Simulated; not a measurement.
**Defect states of C on the B site plus C on the P site in BP**

Where do the states of C on the B site plus C on the P site in BP lie, and how far does G0W0 move them?

Method: LDA, HSE06 and G0W0 in a supercell, plane waves, PAW.

This is a report of a sequence of runs, with most program output left out.

### Step 1. The starting structure

The cell holds 32 atoms: 2 C, 15 B and 15 P. Cell: a = 7.860 Å, b = 7.860 Å, c = 7.860 Å, α = 109.5°, β = 109.5°, γ = 109.5°. It derives from BP. Nearest the centre at fractional (0.000, 0.125, 0.000): C1 at 0.78 Å, C17 at 0.91 Å, B5 at 2.23 Å, B2 at 2.23 Å, B16 at 2.23 Å, P20 at 2.39 Å, P22 at 2.39 Å, P29 at 2.39 Å.

The structure was relaxed with LDA (ions only). The runs that relaxed it are not among those shown.

### Step 2. The perfect supercell: LDA

This step: DFT, LDA, plane waves, PAW; PAW set soft_1.

Input file input.yaml:

```yaml
crystal:
  lattice:
    - [-4.538, 4.538, -4.538]
    - [4.538, 4.538, 4.538]
    - [4.538, -4.538, -4.538]
  atoms:
    - { symbol: B, position: [0.0, 0.0, 0.0] }
    - { symbol: B, position: [0.25, 0.5, 0.25] }
    - { symbol: B, position: [0.5, 0.0, 0.5] }
    - { symbol: B, position: [0.75, 0.5, 0.75] }
    - { symbol: B, position: [0.75, 0.25, 0.0] }
    - { symbol: B, position: [0.0, 0.75, 0.25] }
    - { symbol: B, position: [0.25, 0.25, 0.5] }
    - { symbol: B, position: [0.5, 0.75, 0.75] }
[... 20 atom lines left out ...]
    - { symbol: P, position: [0.25, 0.0, 0.0] }
    - { symbol: P, position: [0.5, 0.5, 0.25] }
    - { symbol: P, position: [0.75, 0.0, 0.5] }
    - { symbol: P, position: [0.0, 0.5, 0.75] }
kpoints:
  mp_grid: { grid: [2, 2, 2] }
hamiltonian:
  xc: lda
  pseudopotentials: { kind: paw, paw: { folder: soft_1 }, xc_functional: pbe }
scf:
  occupations: { method: fixed }
  n_extra_bands: 11
output:
  eigenvalues: true
```

On the command line:

```
dft run input.yaml --threads 4 --pin off --max-ram 17510MiB --backend cpu --events-out ev --progress --plain --runs-dir out
```

It took 1.8 s on 4 threads of Arm Neoverse V1, shared host; peak memory 0.71 GiB.

This step gave:

```yaml
gap: 1.300 eV
valence_top_at: k = Γ
conduction_bottom_at: k = Γ
least_direct_gap: 1.300 eV
```

In a supercell the zone is folded, so edges from different points of the primitive zone can meet at one k.

### Step 3. The perfect supercell: G0W0

G0W0 replaces the xc potential by the self-energy, built once from these orbitals. Only a window of levels is corrected, while the sums run over the empty bands that the input names. This step takes PAW set soft_1 files.

This step: G0W0 on LDA, plane waves, PAW; PAW set soft_1.

Edit input.yaml of step 2 so:

```diff
@@ -45,4 +45,6 @@
   occupations: { method: fixed }
-  n_extra_bands: 11
-output:
-  eigenvalues: true
+gw:
+  n_empty_bands: 394
+  ecut_chi: 85.0
+  qp_bands: [v5, c5]
+  screening: { model: contour_deformation }
```

The job ended after 84 s (4 threads; peak memory 2.5 GiB).

This step gave:

```
bands summed                                 : 458
RPA ε∞ on this mesh (eigenvalues)            : 9.473, 9.473, 9.473
plane waves in the screening matrix          : 675
G0W0 gap on the mesh                         : 1.817 eV
k of the valence top                         : 0, 0, 0
k of the conduction bottom                   : 0, 0, 0
starting gap on the mesh                     : 1.300 eV
least direct G0W0 gap on the computed points : 1.817 eV
```

The gap on the mesh goes from 1.30 eV to 1.82 eV, a correction of +0.52 eV. Between the two edge states, bare exchange in place of the xc potential would open the gap by 6.06 eV, and correlation takes back 5.55 eV.

### Step 4. The perfect supercell: HSE06

The screened hybrid is the usual rung above semilocal functionals: a quarter of exact exchange, cut off beyond a few ångström.

This step: DFT, HSE06, plane waves, PAW; PAW set soft_1.

Edit input.yaml of step 3 so:

```diff
@@ -41,10 +41,8 @@
 hamiltonian:
-  xc: lda
-  pseudopotentials: { kind: paw, paw: { folder: soft_1 }, xc_functional: pbe }
+  xc: hse06
+  pseudopotentials: { kind: paw, paw: { folder: soft_1 } }
 scf:
   occupations: { method: fixed }
-gw:
-  n_empty_bands: 394
-  ecut_chi: 85.0
-  qp_bands: [v5, c5]
-  screening: { model: contour_deformation }
+  n_extra_bands: 7
+output:
+  eigenvalues: true
```

It took 28 s on 4 threads; peak memory 2.5 GiB.

This step gave:

```yaml
gap: 2.066 eV
valence_top_at: k = Γ
conduction_bottom_at: k = Γ
least_direct_gap: 2.066 eV
```

The gap stands +0.77 eV against LDA.

### Step 5. Is the closed shell lowest? The triplet at this geometry

This step: DFT, LDA, plane waves, PAW; PAW set soft_1.

Input file input.yaml:

```yaml
crystal:
  lattice:
    - [-4.538, 4.538, -4.538]
    - [4.538, 4.538, 4.538]
    - [4.538, -4.538, -4.538]
  atoms:
    - { symbol: C, position: [0.0, 0.0260154203, 0.0] }
    - { symbol: B, position: [0.2193198055, 0.4658448671, 0.2193198055] }
    - { symbol: B, position: [0.4981012663, -0.0039897023, 0.4981012663] }
    - { symbol: B, position: [0.7552803435, 0.5072472269, 0.7552803435] }
    - { symbol: B, position: [0.7806801945, 0.2465250615, 0.0] }
    - { symbol: B, position: [0.0, 0.7519668834, 0.2447196565] }
    - { symbol: B, position: [0.2481844106, 0.2508451974, 0.499197382] }
    - { symbol: B, position: [0.500802618, 0.7516478155, 0.7489870287] }
[... 20 atom lines left out ...]
    - { symbol: P, position: [0.2425920826, 0.0054645698, 0.0] }
    - { symbol: P, position: [0.4929348043, 0.4967519772, 0.2470699611] }
    - { symbol: P, position: [0.7541351568, 0.0038171729, 0.5070651957] }
    - { symbol: P, position: [0.0, 0.4960365309, 0.7553709265] }
kpoints:
  mp_grid: { grid: [2, 2, 2] }
hamiltonian:
  xc: lda
  pseudopotentials: { kind: paw, paw: { folder: soft_1 }, xc_functional: pbe }
scf:
  occupations: { method: fermi_dirac, width: 0.01 }
  n_extra_bands: 14
output:
  eigenvalues: true
magnetization:
  spin_polarized: true
  initial_magnetization: 2.0
  spin_locking: { lock_magnetization: hard }
```

Elapsed: 5.2 s, on 4 threads; peak memory 0.97 GiB; 20 s of CPU time.

### Step 6. The defect cell: LDA

Edit input.yaml of step 5 so:

```diff
@@ -44,9 +44,17 @@
 scf:
-  occupations: { method: fermi_dirac, width: 0.01 }
-  n_extra_bands: 14
+  occupations: { method: fixed }
+  n_extra_bands: 11
 output:
   eigenvalues: true
-magnetization:
-  spin_polarized: true
-  initial_magnetization: 2.0
-  spin_locking: { lock_magnetization: hard }
+  band_densities:
+    - { bands: [v5, v5] }
+    - { bands: [v4, v4] }
+    - { bands: [v3, v3] }
+    - { bands: [v2, v2] }
+    - { bands: [v1, v1] }
+    - { bands: [c1, c1] }
+    - { bands: [c2, c2] }
+    - { bands: [c3, c3] }
+    - { bands: [c4, c4] }
+    - { bands: [c5, c5] }
+  volumetric_format: npy
```

It took 8.2 s on 4 threads; peak memory 0.98 GiB.

This step gave:

- highest filled to lowest empty level: 0.9712 eV
- highest filled level at: k = Γ
- lowest empty level at: k = Γ
- least direct gap: 0.9712 eV

Levels on the run's own zero; densities are means over the k mesh. Frontier bands, by row:

| band | lowest (eV) | highest (eV) | share of its density within 3 A of the centre | share of the cell's volume | participation ratio |
| --- | --- | --- | --- | --- | --- |
| v5 | 6.677 | 7.13 | 0.2361 | 0.3025 | 0.4682 |
| v4 | 6.732 | 7.195 | 0.3089 | 0.3025 | 0.449 |
| v3 | 6.758 | 8.732 | 0.3797 | 0.3025 | 0.3722 |
| v2 | 7.254 | 8.785 | 0.3574 | 0.3025 | 0.4413 |
| v1 | 7.254 | 8.785 | 0.2763 | 0.3025 | 0.4349 |
| c1 | 9.756 | 10.59 | 0.3801 | 0.3025 | 0.4334 |
| c2 | 10.18 | 10.98 | 0.2404 | 0.3025 | 0.8208 |
| c3 | 10.18 | 11.4 | 0.3824 | 0.3025 | 0.4604 |
| c4 | 10.3 | 11.54 | 0.3147 | 0.3025 | 0.5873 |
| c5 | 10.3 | 11.59 | 0.3188 | 0.3025 | 0.7092 |

Band density in the bc plane at fractional x = 1.000, through the centre, with atoms of C and B and P within 0.45 Å of it.

Ten steps, logarithmic in the rise over the least value, from '_' (0.00 × 1e-2 Å⁻³) to '@' (2.19 × 1e-2 Å⁻³), each cell a mean:
```
##++::==##@@##==--::..______..________..::++
**==--++%%%%%%**++==--::::----::......--==**
==::--++##%%%%%%##****==++**++==--::----====
::..--++##%%@@@@%%%%##++**##**==--::--------
__..==**%%%%%%@@@@@@##==####++==::::::::::..
__::++%%@@%%**##%%%%**++****==::....::::....
__--**%%%%##==**##%%@@%%%%**==--------::::..
..--++####++--++##%%@@@@%%**++++++++++==::..
..--==++++--..==**%%@@@@%%########**++==::..
..::------..__--++##@@@@%%%%%%%%##**++==::..
....::....____::==**%%%%%%%%%%##++==++++--..
..::::::......--==##%%@@%%####++**%%%%**--..
--====--::..::==**##%%%%##**++##@@@@%%**==..
++****==::..--++**####**++==++%%@@@@%%**==--
**####++::::--==++++++==----++##@@@@%%**++++
++****==....::--------::..::==##%%@@%%****++
::--==::..__..........____::==**%%##******==
::::::....__....::::......--**%%%%++==++++==
====--::::--======--::..::==**##**==--------
++++==--==**##**++--::....--======::..::::==
**##==--++%%%%**==::..____..::::..______::==
**++::__++%%##::..________________________::
```
Columns run along b (7.9 Å), rows up along c (7.9 Å). Atoms in or near the plane, at fractional coordinates: C at (0.03, 0.00), B at (0.75, 0.24), B at (0.50, 0.50), B at (0.25, 0.78), C at (0.24, 0.00), P at (0.01, 0.24), P at (0.75, 0.50), P at (0.50, 0.76).

Band density in the bc plane at fractional x = 1.000, through the centre, with atoms of C and B and P within 0.45 Å of it.

Ten steps, logarithmic in the rise over the least value, from '0' (0.00 × 1e-2 Å⁻³) to '9' (4.02 × 1e-2 Å⁻³), each cell a mean:
```
1235897432122221000000
1236898765433332101000
0135789887644553211100
0135689999746764211100
0146779999847764211100
1358976899747652000110
1468864788766531111210
1467643567766433333321
1355522345666555555431
0244311233566667655531
0122201234567777435431
0122111345656665455431
0233212344444555665431
2343212333222345666543
3454211221001346667665
2564211111001357678776
1554211111002468777786
1332101111102578656775
1221134433212466434553
0112467643212454212331
1223688642112232101100
1233687310012210000000
```
Columns run along b (7.9 Å), rows up along c (7.9 Å). Atoms in or near the plane, at fractional coordinates: C at (0.03, 0.00), B at (0.75, 0.24), B at (0.50, 0.50), B at (0.25, 0.78), C at (0.24, 0.00), P at (0.01, 0.24), P at (0.75, 0.50), P at (0.50, 0.76).

The triplet lies +1.61 eV from this closed shell.

### Step 7. The defect cell: G0W0, 2×2×2 mesh, 394 empty bands, screening to 85 eV, PAW set soft_1 files

This step: G0W0 on LDA, plane waves, PAW; PAW set soft_1.

Edit input.yaml of step 6 so:

```diff
@@ -45,16 +45,6 @@
   occupations: { method: fixed }
-  n_extra_bands: 11
-output:
-  eigenvalues: true
-  band_densities:
-    - { bands: [v5, v5] }
-    - { bands: [v4, v4] }
-    - { bands: [v3, v3] }
-    - { bands: [v2, v2] }
-    - { bands: [v1, v1] }
-    - { bands: [c1, c1] }
-    - { bands: [c2, c2] }
-    - { bands: [c3, c3] }
-    - { bands: [c4, c4] }
-    - { bands: [c5, c5] }
-  volumetric_format: npy
+gw:
+  n_empty_bands: 394
+  ecut_chi: 85.0
+  qp_bands: [v5, c5]
+  screening: { model: contour_deformation }
```

The job ended after 2 min (4 threads; peak memory 3 GiB).

Numbers from this step:

```yaml
bands_summed: 458
rpa_eps_infinity_on_this_mesh_eigenvalues: 9.609, 9.609, 9.618
plane_waves_in_the_screening_matrix: 675
q_points_in_the_mesh: 8
g0w0_highest_filled_to_lowest_empty_level: 1.517 eV
k_of_the_highest_filled_level: 0, 0, 0
k_of_the_lowest_empty_level: 0, 0, 0
the_same_at_the_start: 0.9712 eV
z_of_the_highest_filled_level: 0.7873
z_of_the_lowest_empty_level: 0.7979
least_direct_g0w0_gap_on_the_computed_points: 1.517 eV
```

The gap on the mesh goes from 0.97 eV to 1.52 eV, a correction of +0.55 eV. Between the two edge states, bare exchange in place of the xc potential would open the gap by 6.09 eV, and correlation takes back 5.55 eV.

Limits: finite bands, cutoff and mesh; coarse k mesh. v1 is the top filled band, c1 the lowest empty one. Levels before and after the correction, in eV, zero at the valence-band top of each column:

```
           conduction bottom  valence top
Kohn-Sham               0.97         0.00
     G0W0               1.52         0.00
```

|  | level | occupation | energy (eV) |
| --- | --- | --- | --- |
| Kohn-Sham | Γ v5 | 2 | -1.688 |
| Kohn-Sham | Γ v4 | 2 | -1.590 |
| Kohn-Sham | Γ v3 | 2 | -0.053 |
| Kohn-Sham | Γ v2-v1 | 2 | 0.000 |
| Kohn-Sham | Γ c1 | 0 | 0.971 |
| Kohn-Sham | Γ c2-c3 | 0 | 1.393 |
| Kohn-Sham | Γ c4-c5 | 0 | 1.512 |
| G0W0 | Γ v5 | 2 | -1.849 |
| G0W0 | Γ v4 | 2 | -1.748 |
| G0W0 | Γ v3 | 2 | -0.063 |
| G0W0 | Γ v2-v1 | 2 | 0.000 |
| G0W0 | Γ c1 | 0 | 1.517 |
| G0W0 | Γ c2-c3 | 0 | 1.907 |
| G0W0 | Γ c4-c5 | 0 | 2.129 |

### Step 8. The defect cell: HSE06

This step: DFT, HSE06, plane waves, PAW; PAW set soft_1.

Edit input.yaml of step 7 so:

```diff
@@ -41,10 +41,8 @@
 hamiltonian:
-  xc: lda
-  pseudopotentials: { kind: paw, paw: { folder: soft_1 }, xc_functional: pbe }
+  xc: hse06
+  pseudopotentials: { kind: paw, paw: { folder: soft_1 } }
 scf:
   occupations: { method: fixed }
-gw:
-  n_empty_bands: 394
-  ecut_chi: 85.0
-  qp_bands: [v5, c5]
-  screening: { model: contour_deformation }
+  n_extra_bands: 7
+output:
+  eigenvalues: true
```

It took 38 s on 4 threads; peak memory 3.2 GiB.

Numbers from this step:

* highest filled to lowest empty level: 1.749 eV
* highest filled level at: k = Γ
* lowest empty level at: k = Γ
* least direct gap: 1.749 eV
* exact-exchange fraction: 0.25

The gap stands +0.78 eV against LDA.

### Step 9. Levels and corrections

Bands near the gap of the defect cell: share of density within 3 Å of the centre, width over the mesh, and mean G0W0 correction less that of v1. Within a degenerate set only the sum of the shares has meaning.

```csv
band,share near centre,LDA width (eV),mean correction (eV),Z
v5,0.24,0.45,−0.11,0.78
v4,0.31,0.46,−0.11,0.78
v3,0.38,1.97,−0.07,0.78
v2,0.36,1.53,+0.002,0.78
v1,0.28,1.53,+0.00,0.78
c1,0.38,0.83,+0.67,0.80
c2,0.24,0.80,+0.65,0.80
c3,0.38,1.23,+0.70,0.79
c4,0.31,1.24,+0.73,0.80
c5,0.32,1.30,+0.71,0.80
```

```csv
level,"gap, perfect (eV)","highest filled to lowest empty, defect cell (eV)"
LDA,1.30,0.97
HSE06,2.07,1.75
G0W0,1.82,1.52
```

### Step 10. Summary of results

| Quantity | Value |
| --- | --- |
| LDA, defect cell | 0.97 eV |
| HSE06, defect cell | 1.75 eV |
| G0W0, defect cell | 1.52 eV |
| G0W0, perfect cell | 1.82 eV |
| supercell | 32 atoms, 2×2×2 mesh |
| known limits | not at the basis limit; coarse k mesh |

**Reading.** No band shown gathers strongly near the centre, so the defect puts no clear level into the gap. G0W0 opens the host gap by +0.52 eV and the separation of highest filled and lowest empty level in the defect cell by +0.55 eV. Levels are vertical, at one geometry; charge transition levels would need relaxation in each state. The 2×2×2 mesh is coarse for this cell (its supercell is 16 Å along the shortest edge). The RPA ε∞ on it, from the LDA start, is 9.61 and 9.62; such meshes misread the long-range screening, most where the gap is narrow.

[Paths, hosts, dates, memory and timing lines, banners, echoed tables and standing remarks are left out of the program output.]

[Logs are printed without paths, hosts, clocks, repeated set-up lines and the standing remarks that a program may print on its own settings, such as how far it seeks lower states.]

[Runs of the session that timed out or met a known fault of the program may be left out.]

[Cells called generated may have been cut or substituted from an entry of the Crystallography Open Database or the Materials Project.]

[Hosts, paths, dates, database ids (printed as entryN), source tags and the programs' standing remarks are cut or masked in the printed files.]
